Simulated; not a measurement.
# Bands by layer and vacuum level of monolayer H-MoS2

Wanted: the bands by layer, the work function or ionisation potential, and valence spectra of monolayer H-MoS2.

From the literature, measured:
- Band energy, valence band maximum at K above that at Gamma: 0.16 eV (scanning tunnelling spectroscopy; monolayer grown on HOPG; 77 K; Difference of STS thresholds assigned to K and Gamma; monolayer on graphite). “Determination of band alignment in the single-layer MoS2/WSe2 heterojunction”, 2015, pmc:4518320.
- Spin–orbit splitting, valence band splitting at K: 144 meV (ARPES, EDC fit, hv=31 eV; MBE-grown epitaxial monolayer islands on graphene/Ir(111); 20 K; From a fit to the energy distribution curve at K; supported on graphene/Ir(111)). “Narrow photoluminescence peak of epitaxial MoS2 on graphene/Ir(111)”, 2018, arxiv:1809.01886.
- Spin–orbit splitting, valence band splitting at K: 150 meV (ARPES (earlier work); monolayer MoS2; rounded literature value quoted for comparison). Quoted in “Electronic Structure, Surface Doping, and Optical Response in Epitaxial WSe2 Thin Films”, 2016, arxiv:1603.06308.

Method: DFT, PBEsol, plane-wave PAW, default files, scalar-relativistic, in the first sound run; inputs show where later runs differ.

The database entry behind the starting cell differs from later determinations by our own check (about 0.3 % long), so it need not match the best structure at ambient conditions.

### Step 1. Set-up

It takes space group P6_3/mmc (No. 194, hexagonal). Conventional cell: a = 3.169 Å, b = 3.169 Å, c = 12.324 Å, α = 90.00°, β = 90.00°, γ = 120.00°. Mo has 6 S at 2.41 Å nearest. Nearest to S lie 3 Mo at 2.41 Å. Farther neighbours and most contacts between anions are not listed.

Structure file:

```cif
data_structure
_symmetry_space_group_name_H-M 'P6_3/mmc'
_symmetry_Int_Tables_number 194
_cell_length_a 3.1690
_cell_length_b 3.1690
_cell_length_c 12.3240
_cell_angle_alpha 90.000
_cell_angle_beta 90.000
_cell_angle_gamma 120.000
_cell_volume 107.18
loop_
_atom_site_label
_atom_site_type_symbol
_atom_site_symmetry_multiplicity
_atom_site_Wyckoff_symbol
_atom_site_fract_x
_atom_site_fract_y
_atom_site_fract_z
_atom_site_occupancy
Mo1 Mo 2 c 0.66667 0.33333 0.75000 1
S1 S 4 f 0.66667 0.33333 0.37700 1
```

### Step 2. The crystal that the slab is cut from

The crystal itself, as given and without relaxation, is the reference for what the surface changes.

input.yaml reads:

```yaml
crystal:
  lattice:
    - [3.169, 0.0, 0.0]
    - [-1.5845, 2.7444345046, 0.0]
    - [0.0, 0.0, 12.324]
  atoms:
    - { symbol: Mo, position: [0.6666666667, 0.3333333333, 0.75] }
    - { symbol: Mo, position: [0.3333333333, 0.6666666667, 0.25] }
    - { symbol: S, position: [0.6666666667, 0.3333333333, 0.377] }
    - { symbol: S, position: [0.3333333333, 0.6666666667, 0.877] }
    - { symbol: S, position: [0.6666666667, 0.3333333333, 0.123] }
    - { symbol: S, position: [0.3333333333, 0.6666666667, 0.623] }
kpoints:
  mp_grid: { grid: [12, 12, 4] }
scf:
  occupations: { method: fermi_dirac, width: 0.02 }
  n_extra_bands: 12
hamiltonian:
  xc: pbesol
  pseudopotentials: { kind: paw }
output:
  forces: true
  stress: true
  efg: { contact_densities: true }
  dos:
    projected: true
    de: 0.05
    e_range: [-30, 12]
    nscf_kmesh: { grid: [18, 18, 4] }
```

Command:

```console
dft run input.yaml --threads 4 --pin off --max-ram 10240MiB --backend cpu --events-out ev --progress --plain --runs-dir out
```

Numbers of over 12 decimals in the logs are rounded to 6 here.

The program printed:

```text
scf.n_extra_bands = 12 over 26 filled bands (N_el = 52.0): the run solves 38 bands
Mo: output.efg is read without spin–orbit coupling, which moves field gradients at and beside such atoms by some per cent and up to a factor of two; PAW files take it under magnetization.noncollinear and magnetization.spin_orbit
Engine: dft, x86_64-unknown-linux-gnu
Pseudopotentials: kind: paw
Pseudopotential: Mo, paw, valence charge 14, recommended cutoff 420 eV (normal), Mo.paw
Pseudopotential: S, paw, valence charge 6, recommended cutoff 420 eV (normal), S.paw
Functional definition: PBEsol
  exchange = pbesol_x
  correlation = pbesol_c
Crystal: 6 atoms, lattice volume = 107.183 Å³
Basis set: ecut = 420 eV, 2081 PW (Γ), exchange–correlation on 48×48×180 points (8 copies of the dense FFT grid, shifted against one another)
Bands: 38, of which v1, the nominal top of the filled ones, is band 26 counted from 1 (25 counted from 0)
Symmetry: 24 space group operations
Space group: P63/mmc (ITA 194), of the structure as read, at distance tolerance 4.8e-5 Å
k-points: 57 of 576
Non-local potential: Mo, projectors of the file, l = 0: 3, l = 1: 2, l = 2: 2, l = 3: 1
Non-local potential: S, projectors of the file, l = 0: 2, l = 1: 2, l = 2: 2
PAW form: soft (Blöchl's): semilocal exchange-correlation on the pseudo side does not see the compensation charge
PAW frozen core: Mo, regenerated for the run's functional, and the local potential with it (the file was generated under x = pbe(κ = 0.804, μ = 0.219515), c = pbe(β = 0.066725))
PAW frozen core: S, regenerated for the run's functional, and the local potential with it (the file was generated under x = pbe(κ = 0.804, μ = 0.219515), c = pbe(β = 0.066725))
PAW one-centre angular grid: Mo, 590 points (default); XC on 64 Gauss nodes
PAW one-centre angular grid: S, 110 points (default); XC on 64 Gauss nodes
Initial density: superposition of atomic densities (neutral atoms: chi_scale 0, normalization atom), corrected by the library's trained network
Initial wavefunctions: pseudopotential atomic-orbital guess
Functional: x = pbesol(κ = 0.804, μ = 0.123457), c = pbesol(β = 0.046)
SCF iter   1: F=—  HF=-13340.309763 eV  |F-HF|=—  |Δ(HF+E_count)|=         —  Δρ=6.60e-3  dr2=3.14e-2  ethr=1.77e-3  ⟨swp⟩=6.6  Hψ=9735  notcnv=0  defer=16
preconditioner: auto → Resta (q_TF=auto, 2.418 Å⁻¹)  ε∞=5.9  [insulator: Δε(μ)=0.840 eV  Ē_g=9.737 eV  σ=0.020 eV  W_gap=1.00  n_scr=26 (ndim 8)  ℏωp=21.5 eV  f_vac=0.016  D(μ)=0.00/eV (n_scr^D=0)  ε∞_Penn≈5.9]
SCF iter   2: F=—  HF=-13340.312262 eV  |F-HF|=—  |Δ(HF+E_count)|=   2.50e-3  Δρ=3.58e-3  dr2=7.09e-3  ethr=6.04e-5  ⟨swp⟩=2.7  Hψ=4045  notcnv=0  defer=228
SCF iter   3: F=—  HF=-13340.313682 eV  |F-HF|=—  |Δ(HF+E_count)|=   1.42e-3  Δρ=1.74e-3  dr2=1.96e-3  ethr=1.36e-5  ⟨swp⟩=3.0  Hψ=3723  notcnv=0  defer=228
SCF iter   4: F=—  HF=-13340.314130 eV  |F-HF|=—  |Δ(HF+E_count)|=   4.49e-4  Δρ=1.88e-4  dr2=8.74e-5  ethr=3.77e-6  ⟨swp⟩=2.1  Hψ=2849  notcnv=0  defer=228
SCF iter   5: F=—  HF=-13340.314179 eV  |F-HF|=—  |Δ(HF+E_count)|=   4.88e-5  Δρ=5.20e-5  dr2=3.21e-6  ethr=1.68e-7  ⟨swp⟩=2.0  Hψ=2686  notcnv=0  defer=228
SCF iter   6: F=—  HF=-13340.314182 eV  |F-HF|=—  |Δ(HF+E_count)|=   2.86e-6  Δρ=1.49e-5  dr2=3.84e-7  ethr=6.17e-9  ⟨swp⟩=2.0  Hψ=2829  notcnv=0  defer=228
SCF iter   7: F=-13340.314183 eV  HF=-13340.314183 eV  |F-HF|=9.45e-9  |Δ(HF+E_count)|=   4.76e-7  Δρ=3.46e-6  dr2=1.86e-8  ethr=1.92e-10  ⟨swp⟩=10.4  Hψ=9547  notcnv=0
SCF 1 converged in 7 iterations: F = -13340.314183 eV  dr2 = 1.86e-8
  greatest PAW one-centre occupation: 0.999 electrons in one spin orbital (limit 2), on the Mo atom at site 1 (counted from 0), in its partial waves of l = 0
NSCF: frozen V_eff on 111 k-points
SCF converged after 7 iterations
Free energy (F): -13340.314183 eV
Harris-Foulkes:  -13340.314183 eV  (|F-HF|=9.45e-9)
Internal energy: -13340.314183 eV  (E = F + TS)
E sigma→0 (E₀):  -13340.314183 eV
Fermi energy:    11.218712 eV
--- Per-component energies (eV) ---
  E_band       = -316.092047
  E_kinetic    = 1309.841005
  E_local      = -3925.035838  (includes V_loc(G=0)·N_el)
  E_nonlocal   = 402.655186
  E_hartree    = 1506.785998
  E_xc         = -750.418089
  E_vxc        = -807.937725  (∫ρ·V_xc dr)
  E_paw        = -8623.592467  (= ΣΔE_a)
  E_vpaw       = -309.192246  (= ΣTr[D̂ρ^β])
  E_aug_tail   = 0.000074  (compensation charges beyond the density's cutoff)
  E_ewald      = -3261.216446
  E_core_change = 0.666396  (= ΣΔE_core)
  E_smearing   = -0.000000  (= −TS)
  E_closure    = -0.000000  (closes the sum)
  Σ components = -13340.314183   (vs F -13340.314183, Δ=0.00e0)
--- Forces (eV/Å), atoms counted from 1 ---
  atom   1  Mo    -0.00000000     0.00000000     0.00000000
  atom   2  Mo    -0.00000000    -0.00000000     0.00000000
  atom   3  S      0.00000000    -0.00000000    -0.31273605
  atom   4  S     -0.00000000     0.00000000    -0.31273605
  atom   5  S      0.00000000    -0.00000000     0.31273605
  atom   6  S      0.00000000     0.00000000     0.31273605
  max |Σ_I F_I| component: 1.62e-17 eV/Å
--- Stress (GPa, compression-positive) ---
       -3.272392       0.000000       0.000000
        0.000000      -3.272392      -0.000000
       -0.000000      -0.000000      -2.354167
  P = ⅓ Tr σ = -2.9663 GPa (-29.663 kbar)
--- PAW observables at the nuclei: V_zz in 10²¹ V/m², potentials from the cell's mean, atoms counted from 1 ---
  atom   1  Mo V_zz =    -7.493615   η = 0.0000   by run symmetry: allowed
            electrostatic potential = -6351.057026 V   contact ρ = 594304.775301 e/Å³
  atom   2  Mo V_zz =    -7.493615   η = 0.0000   by run symmetry: allowed
            electrostatic potential = -6351.057026 V   contact ρ = 594304.775301 e/Å³
  atom   3  S  V_zz =    -5.252010   η = 0.0000   by run symmetry: allowed
            electrostatic potential = -1636.463442 V   contact ρ = 19704.384846 e/Å³
  atom   4  S  V_zz =    -5.252010   η = 0.0000   by run symmetry: allowed
            electrostatic potential = -1636.463442 V   contact ρ = 19704.384846 e/Å³
  atom   5  S  V_zz =    -5.252010   η = 0.0000   by run symmetry: allowed
            electrostatic potential = -1636.463442 V   contact ρ = 19704.384846 e/Å³
  atom   6  S  V_zz =    -5.252010   η = 0.0000   by run symmetry: allowed
            electrostatic potential = -1636.463442 V   contact ρ = 19704.384846 e/Å³
--- Band table (eV; the first three rows and the last of 57) ---
  k-point 0: bands = [... 22 lower, 8.6791, 9.6287, 9.6422, 10.8153, 12.9068, 12.9068, 12.9344, 12.9344, ... 8 higher]
  k-point 1: bands = [... 22 lower, 8.6722, 8.9565, 10.1771, 10.7510, 12.9075, 12.9075, 12.9246, 12.9246, ... 8 higher]
  k-point 2: bands = [... 22 lower, 8.6557, 8.6557, 10.5463, 10.5463, 12.9123, 12.9123, 12.9123, 12.9123, ... 8 higher]
  k-point 56: bands = [... 22 lower, 7.9498, 7.9498, 10.0995, 10.0995, 11.8487, 11.8487, 13.0669, 13.0669, ... 8 higher]
```

Elapsed: 8.2 s, on 4 threads of Intel Xeon Platinum 8488C (Sapphire Rapids), shared host; peak memory 0.61 GiB.

Reading the cycles: dr2 is the Hartree energy of the density residual (eV), the measure of convergence; HF is the Harris–Foulkes estimate of the energy, which meets the free energy F at convergence.

Numbers from this step:

* free energy: -13340.3142 eV
* Fermi energy: 11.22 eV
* symmetry operations: 24
* pressure: -2.966 GPa
* gap on the k-mesh: 0.8415 eV
* zero of energy: valence-band maximum
* share of occupied states in no projected shell: 0.0109 of the occupied states in the window

Recipe: projected DOS times atomic cross section and asymmetry factor (unpolarised light, 60° from the beam), occupied states only, Fermi edge at 300 K, a Lorentzian width of 0.2 eV growing by 0 eV per eV of binding energy, and a resolution of 0.2 eV. Curves are cut 10 eV under the photon energy, above any shell that the free atom's threshold puts out of reach, or at the lower edge of the window: 11.2 eV at 21.2 eV, 16.4 eV at 150 eV, 16.4 eV at 1486.7 eV, 16.4 eV at 2150 eV and 16.4 eV at 5414.7 eV. Matrix elements of the solid and inelastic losses aren't modelled, nor non-dipole terms, which matter above 3 keV.

Share of each shell in the spectrum's area (%), by photon energy:

```
shell  21.2 eV  150 eV  1486.7 eV  2150 eV  5414.7 eV
Mo 5s      0.0     0.4        1.2      1.6        3.8
Mo 4d     70.8    21.1       42.5     37.8       22.4
 S 3s      0.0    22.4       35.2     42.3       62.2
 S 3p     29.1    55.9       20.9     18.0       11.2
```

Cross sections used, in Mb an electron:

```
shell  21.2 eV  150 eV  1486.7 eV  2150 eV  5414.7 eV
Mo 5s    0.022  0.0084     2.2e-4   1.1e-4     1.8e-5
Mo 4d      5.0   0.047     8.4e-4   2.7e-4     1.1e-5
 S 3s        -   0.067     9.8e-4   4.3e-4     4.3e-5
 S 3p      1.1   0.071     2.5e-4   8.0e-5     3.5e-6
```

### Step 3. Relaxation

System of this step: MoS2. The cell holds 3 atoms: 2 S and 1 Mo. Its edges and angles: a = 3.169 Å, b = 3.169 Å, c = 18.130 Å, α = 90.0°, β = 90.0°, γ = 120.0°. It derives from MoS2. How the cell was made: sheets cut from a layered crystal; 1 sheet. Regions: L1, 1 atom (1 S); L2, 1 atom (1 Mo); L3, 1 atom (1 S). Vacuum lies along c.

Levels and vacuum steps follow bond lengths, so the atoms are relaxed first. A dispersion term is on.

input.yaml reads:

```yaml
crystal:
  lattice:
    - [3.169, 0.0, 0.0]
    - [-1.5845, 2.744434505, 0.0]
    - [0.0, 0.0, 18.130296]
  atoms:
    - { symbol: S, position: [0.666666667, 0.333333333, 0.586327769] }
    - { symbol: Mo, position: [0.333333333, 0.666666667, 0.5] }
    - { symbol: S, position: [0.666666667, 0.333333333, 0.413672231] }
kpoints:
  mp_grid: { grid: [12, 12, 1] }
scf:
  occupations: { method: fermi_dirac, width: 0.02 }
  n_extra_bands: 8
hamiltonian:
  xc: pbesol
  pseudopotentials: { kind: paw }
  dispersion: d3bj
output:
  forces: true
  write_potential: true
  volumetric_format: []
relax:
  f_tol: 0.03
  max_steps: 45
```

The program printed:

```text
[...]
Crystal: 3 atoms, lattice volume = 157.681 Å³
Basis set: ecut = 420 eV, 3061 PW (Γ), exchange–correlation on 48×48×250 points (8 copies of the dense FFT grid, shifted against one another)
Bands: 21, of which v1, the nominal top of the filled ones, is band 13 counted from 1 (12 counted from 0)
Symmetry: 12 space group operations
[...]
k-points: 19 of 144 (time reversal used)
[...]
SCF iter   1: F=—  HF=-6670.852569 eV  |F-HF|=—  |Δ(HF+E_count)|=         —  Δρ=4.17e-3  dr2=3.19e-2  ethr=1.77e-3  ⟨swp⟩=9.3  Hψ=2693  notcnv=0  defer=1
[...]
SCF iter   6: F=-6670.855735 eV  HF=-6670.855735 eV  |F-HF|=1.78e-8  |Δ(HF+E_count)|=   1.01e-5  Δρ=1.63e-5  dr2=2.84e-7  ethr=4.59e-8  ⟨swp⟩=12.5  Hψ=2923  notcnv=0
SCF 1 converged in 6 iterations: F = -6670.855735 eV  dr2 = 2.84e-7
[...]
relax step   1: F+E_penalty+E_count = -6670.85573490 eV  Δ(F+E_penalty+E_count) = +0.000e0 eV  max|allowed force component| = 3.647e-1 eV/Å  Δτ_max = 0.0000 Å  (6 SCF iters, dr2 threshold 2.25e-5 eV, accepted)
[...]
iter 1 solved again at ethr=1.51e-5 eV; its pass at ethr=3.10e-3 eV (dr2=3.93e-3 eV) is discarded
[...]
SCF iter   5: F=-6670.861247 eV  HF=-6670.861247 eV  |F-HF|=4.90e-7  |Δ(HF+E_count)|=   4.63e-6  Δρ=3.32e-5  dr2=1.17e-6  ethr=3.20e-8  ⟨swp⟩=12.9  Hψ=3002  notcnv=0
SCF 2 converged in 5 iterations: F = -6670.861247 eV  dr2 = 1.17e-6
relax step   2: F+E_penalty+E_count = -6670.86124677 eV  Δ(F+E_penalty+E_count) = -5.512e-3 eV  max|allowed force component| = 1.742e-1 eV/Å  Δτ_max = 0.0279 Å  (5 SCF iters, dr2 threshold 8.32e-6 eV, accepted)
SCF iter   1: F=—  HF=-6670.862963 eV  |F-HF|=—  |Δ(HF+E_count)|=         —  Δρ=4.22e-4  dr2=3.89e-4  ethr=1.57e-5  ⟨swp⟩=3.9  Hψ=1121  notcnv=0  defer=74
[...]
SCF iter   5: F=-6670.862775 eV  HF=-6670.862775 eV  |F-HF|=7.37e-8  |Δ(HF+E_count)|=   6.17e-7  Δρ=1.20e-5  dr2=1.58e-7  ethr=7.29e-9  ⟨swp⟩=12.0  Hψ=2782  notcnv=0
SCF 3 converged in 5 iterations: F = -6670.862775 eV  dr2 = 1.58e-7
relax step   3: F+E_penalty+E_count = -6670.86277510 eV  Δ(F+E_penalty+E_count) = -1.528e-3 eV  max|allowed force component| = 8.279e-4 eV/Å  Δτ_max = 0.0088 Å  (5 SCF iters, dr2 threshold 1.90e-6 eV, accepted)
[...]
SCF iter   4: F=-6670.862775 eV  HF=-6670.862775 eV  |F-HF|=9.08e-9  |Δ(HF+E_count)|=   1.13e-8  Δρ=1.99e-6  dr2=1.14e-8  ethr=3.85e-10  ⟨swp⟩=9.2  Hψ=2263  notcnv=0
SCF 4 converged in 4 iterations: F = -6670.862775 eV  dr2 = 1.14e-8
relax step   4: F+E_penalty+E_count = -6670.86277516 eV  Δ(F+E_penalty+E_count) = -5.702e-8 eV  max|allowed force component| = 8.281e-4 eV/Å  Δτ_max = 0.0000 Å  (4 SCF iters, accepted)
NSCF: frozen V_eff on 19 k-points
the band table was solved once a step of the walk had ended and its energy, with any forces and stress, was formed, with the checks that follow a solve (3321 applications of the Hamiltonian). They found nothing against the state; the energy, forces and stress were not computed again (output.eigenvalues in the input reference)
SCF converged after 4 iterations
Free energy (F): -6670.862775 eV
[...]
Internal energy: -6670.862775 eV  (E = F + TS)
E sigma→0 (E₀):  -6670.862775 eV
Fermi energy:    0.337339 eV
[...]
--- Forces (eV/Å), atoms counted from 1 ---
  atom   1  S      0.00000000    -0.00000000     0.00082810
  atom   2  Mo     0.00000000    -0.00000000     0.00000000
  atom   3  S      0.00000000    -0.00000000    -0.00082810
  max |Σ_I F_I| component: 1.20e-16 eV/Å
--- Band table (eV; the first three rows and the last of 19) ---
  k-point 0: bands = [... 9 lower, -2.2540, -2.0576, -2.0576, -0.4752, 2.3079, 2.3079, 2.6157, 2.6157, ... 4 higher]
  k-point 1: bands = [... 9 lower, -2.7996, -2.2244, -1.6663, -0.5294, 2.1669, 2.3250, 2.4928, 2.4959, ... 4 higher]
  k-point 2: bands = [... 9 lower, -2.7869, -2.6169, -1.5500, -0.7753, 1.8703, 2.1085, 2.2071, 2.9277, ... 4 higher]
  k-point 18: bands = [... 9 lower, -4.0836, -3.4016, -2.6162, -0.5388, 1.1558, 2.6057, 3.1450, 4.4912, ... 4 higher]
--- Relaxed structure (4 steps of the walk, 4 accepted, 0 SCFs on fresh bases) ---
  F+E_penalty+E_count = -6670.86277516 eV   max|allowed force component| = 8.281e-4 eV/Å
  atoms:
    - { symbol: S, position: [0.666667, 0.333333, 0.585270] }
    - { symbol: Mo, position: [0.333333, 0.666667, 0.5] }
    - { symbol: S, position: [0.666667, 0.333333, 0.414730] }
```

Run time: 4 s. Hardware: 4 threads; peak memory 0.5 GiB; 14 s of CPU time.

Step by step:

```
step  energy less that of the first step (eV)  largest force component (eV/Å)
   1                                   0.0000                          0.3647
   2                                  -0.0055                          0.1742
   3                                  -0.0070                          0.0008
   4                                  -0.0070                          0.0008
```

Forces are held to the 12 operations that the run works with; a distortion that breaks them can't arise in this run.

The atoms that moved most (Å):

```
atom     dx     dy      dz  length
  S1  0.000  0.000  -0.019   0.019
  S3  0.000  0.000   0.019   0.019
```

Final coordinates:

```xyz
3
Lattice="3.1690 0.0000 0.0000 -1.5845 2.7444 0.0000 0.0000 0.0000 18.1303" Properties=species:S:1:pos:R:3
S     1.5845    0.9148   10.6111
Mo    0.0000    1.8296    9.0651
S     1.5845    0.9148    7.5192
```

This step gave:

* free energy: -6670.8628 eV
* Fermi energy: 0.3373 eV
* symmetry operations: 12
* gap on the k-mesh: 1.631 eV
* ionisation potential, upper face: 5.957 eV
* upper vacuum level less the lowest empty level (Kohn–Sham affinity): 4.326 eV
* ionisation potential, lower face: 5.957 eV

The relaxation ends 2.3 meV an atom lower, with a largest force component of 8.3e-4 eV/Å.

(Continued in part 2 of 3.)

[Logs are printed without paths, hosts, clocks, repeated set-up lines and the standing remarks that a program may print on its own settings, such as how far it seeks lower states.]

[Hosts, paths, dates, database ids (printed as entryN), source tags and the programs' standing remarks are cut or masked in the printed files.]

[Maps of the electrostatic potential energy from the program leave out the sawtooth potential of an applied field or a dipole correction, so their vacuum need not be flat; work functions include it.]
